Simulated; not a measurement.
**Bi2Te3 (Tellurobismuthite): G0W0 levels on several kinds of atomic data**

Aim: G0W0 levels of Bi2Te3 (Tellurobismuthite) at Γ with PAW set soft_1, hard PAW and norm-conserving data.

Main program and level: unnamed code; G0W0 on PBE, plane waves, several kinds of atomic data.

This is a report of a sequence of runs, with most program output left out.

### 1. Set-up

It takes space group R-3m (No. 166, trigonal). Conventional cell: a = 4.386 Å, b = 4.386 Å, c = 30.497 Å, α = 90.00°, β = 90.00°, γ = 120.00°. Nearest to Bi lie 6 Te at 3.07 to 3.25 Å. Nearest to Te lie 6 Bi at 3.25 Å. Te has 3 Bi at 3.07 Å nearest. Farther neighbours and most contacts between anions are not listed.

The cell and positions come from the Crystallography Open Database and are kept as given unless a step says otherwise. Spin-orbit coupling is left out unless a step names it.

### 2. PAW set soft_1 data

Now the one-shot GW correction: screening in the RPA, then the self-energy of the levels asked for. This step takes PAW set soft_1 files.

This step: G0W0 on PBE, plane waves, PAW; PAW set soft_1.

Contents of input.yaml:

```yaml
crystal:
  lattice:
    - [2.193, 1.2661291403, 10.1656666667]
    - [-2.193, 1.2661291403, 10.1656666667]
    - [0.0, -2.5322582807, 10.1656666667]
  atoms:
    - { symbol: Bi, position: [0.4, 0.4, 0.4] }
    - { symbol: Bi, position: [0.6, 0.6, 0.6] }
    - { symbol: Te, position: [0.0, 0.0, 0.0] }
    - { symbol: Te, position: [0.2095, 0.2095, 0.2095] }
    - { symbol: Te, position: [0.7905, 0.7905, 0.7905] }
kpoints:
  mp_grid: { grid: [4, 4, 4] }
hamiltonian:
  xc: pbe
  pseudopotentials: { kind: paw, paw: { folder: soft_1 } }
scf:
  occupations: { method: fixed }
gw:
  n_empty_bands: 706
  ecut_chi: 150.0
  qp_bands: [v6, c3]
  qp_kpoints: [[0, 0, 0]]
  screening: { model: contour_deformation }
```

Started as:

```sh
dft run input.yaml --threads 3 --pin off --max-ram 92160MiB --backend cuda --events-out ev --progress --plain --runs-dir out --devices 1 --max-vram 13GiB
```

The job ended after 1.8 min (1 × NVIDIA H100 80GB HBM3 (shared by 6 runs) with 3 threads of AMD EPYC 7R13 (Zen 3), shared host; peak memory 2 GiB; 3.1 min of CPU time).

This step gave:

```yaml
bands_summed: 745
rpa_eps_infinity_on_this_mesh_eigenvalues: 47.19, 47.19, 53.82
plane_waves_in_the_screening_matrix: 729
q_points_in_the_mesh: 64
least_direct_g0w0_gap_on_the_computed_points: 0.5008 eV
```

### 3. Hard PAW data

This step: G0W0 on PBE, plane waves, PAW.

Edit input.yaml of step 2 so:

```diff
@@ -15,3 +15,3 @@
   xc: pbe
-  pseudopotentials: { kind: paw, paw: { folder: soft_1 } }
+  pseudopotentials: { kind: paw, source: dft }
 scf:
```

Elapsed: 1.8 min, on 1 × NVIDIA H100 80GB HBM3 (shared by 6 runs) with 3 threads; peak memory 2.7 GiB.

This step gave:

```
bands summed                                 : 753
RPA ε∞ on this mesh (eigenvalues)            : 47.12, 47.12, 53.78
plane waves in the screening matrix          : 729
q-points in the mesh                         : 64
least direct G0W0 gap on the computed points : 0.4860 eV
```

### 4. Norm-conserving data

This step: G0W0 on PBE, plane waves, norm-conserving pseudopotentials.

Edit input.yaml of step 3 so:

```diff
@@ -15,3 +15,3 @@
   xc: pbe
-  pseudopotentials: { kind: paw, source: dft }
+  pseudopotentials: { kind: nc }
 scf:
```

Wall time 2 min (1 × NVIDIA H100 80GB HBM3 (shared by 6 runs) with 3 threads); peak memory 4.2 GiB; 3.7 min of CPU time.

This step gave:

```yaml
bands_summed: 745
rpa_eps_infinity_on_this_mesh_eigenvalues: 47.93, 47.93, 56.17
plane_waves_in_the_screening_matrix: 729
least_direct_g0w0_gap_on_the_computed_points: 0.4693 eV
```

### 5. The levels at Γ

PBE levels at Γ, in eV from the top filled level at Γ, which need not be the valence top:

```csv
band,PAW set soft_1,hard PAW,norm-conserving
v6,-1.728,-1.729,-1.733
v5,-1.704,-1.705,-1.708
v4,-1.704,-1.705,-1.708
v3,-0.862,-0.863,-0.864
v2,-0.862,-0.863,-0.864
v1,0.000,0.000,0.000
c1,0.300,0.300,0.290
c2,0.656,0.656,0.647
c3,0.656,0.656,0.647
```

G0W0 levels at Γ, in eV from the top filled level at Γ, which need not be the valence top:

```csv
band,PAW set soft_1,hard PAW,norm-conserving
v6,-1.797,-1.816,-1.817
v5,-1.772,-1.788,-1.790
v4,-1.772,-1.788,-1.790
v3,-0.947,-0.965,-0.966
v2,-0.947,-0.965,-0.966
v1,0.000,0.000,0.000
c1,0.501,0.486,0.469
c2,0.848,0.829,0.820
c3,0.848,0.829,0.820
```

Times are wall times on 1 × NVIDIA H100 80GB HBM3 (shared by 6 runs) with 3 threads of AMD EPYC 7R13 (Zen 3), shared host, good to a factor of about two.

```csv
data,cutoff (eV),plane waves,electrons,time,host memory (GiB)
PAW set soft_1,420,3345,78.0,1.8 min,2.0
hard PAW,640,6203,94.0,1.8 min,2.7
norm-conserving,1120,14359,78.0,2 min,4.2
```

### 6. Results

```json
{
 "PAW set soft_1": "direct gap at Γ 0.50 eV (start 0.30 eV)",
 "hard PAW": "direct gap at Γ 0.49 eV (start 0.30 eV)",
 "norm-conserving": "direct gap at Γ 0.47 eV (start 0.29 eV)",
 "settings": "4×4×4 mesh, 706 empty bands, screening to 150 eV"
}
```

What this shows: Against the hard PAW run, the direct G0W0 gap at Γ differs by +0.01 eV (PAW set soft_1) and −0.02 eV (norm-conserving), and the starting gap by +0.0002 and −0.01 eV. The largest difference in any level is +0.02 eV, for v6 on PAW set soft_1 data. All runs share mesh, empty bands and screening cutoff, which are modest; harder data converge more slowly in bands, so part of the differences is basis error. Where an edge is built on 6p states of lead, bismuth or thallium, scalar-relativistic gaps usually stand too wide, by a few tenths to over one eV. The RPA ε∞ on this mesh reaches over 25; with a narrow direct gap a coarse mesh can overstate it, and the correction is then too small. The many-body steps are scalar-relativistic: spin-orbit coupling is not in them.

[Paths, hosts, dates, memory and timing lines, banners, echoed tables and standing remarks are left out of the program output.]

[Logs are printed without paths, hosts, clocks, repeated set-up lines and the standing remarks that a program may print on its own settings, such as how far it seeks lower states.]

[Runs of the session that timed out or met a known fault of the program may be left out.]

[Cells called generated may have been cut or substituted from an entry of the Crystallography Open Database or the Materials Project.]

[Hosts, paths, dates, database ids (printed as entryN), source tags and the programs' standing remarks are cut or masked in the printed files.]
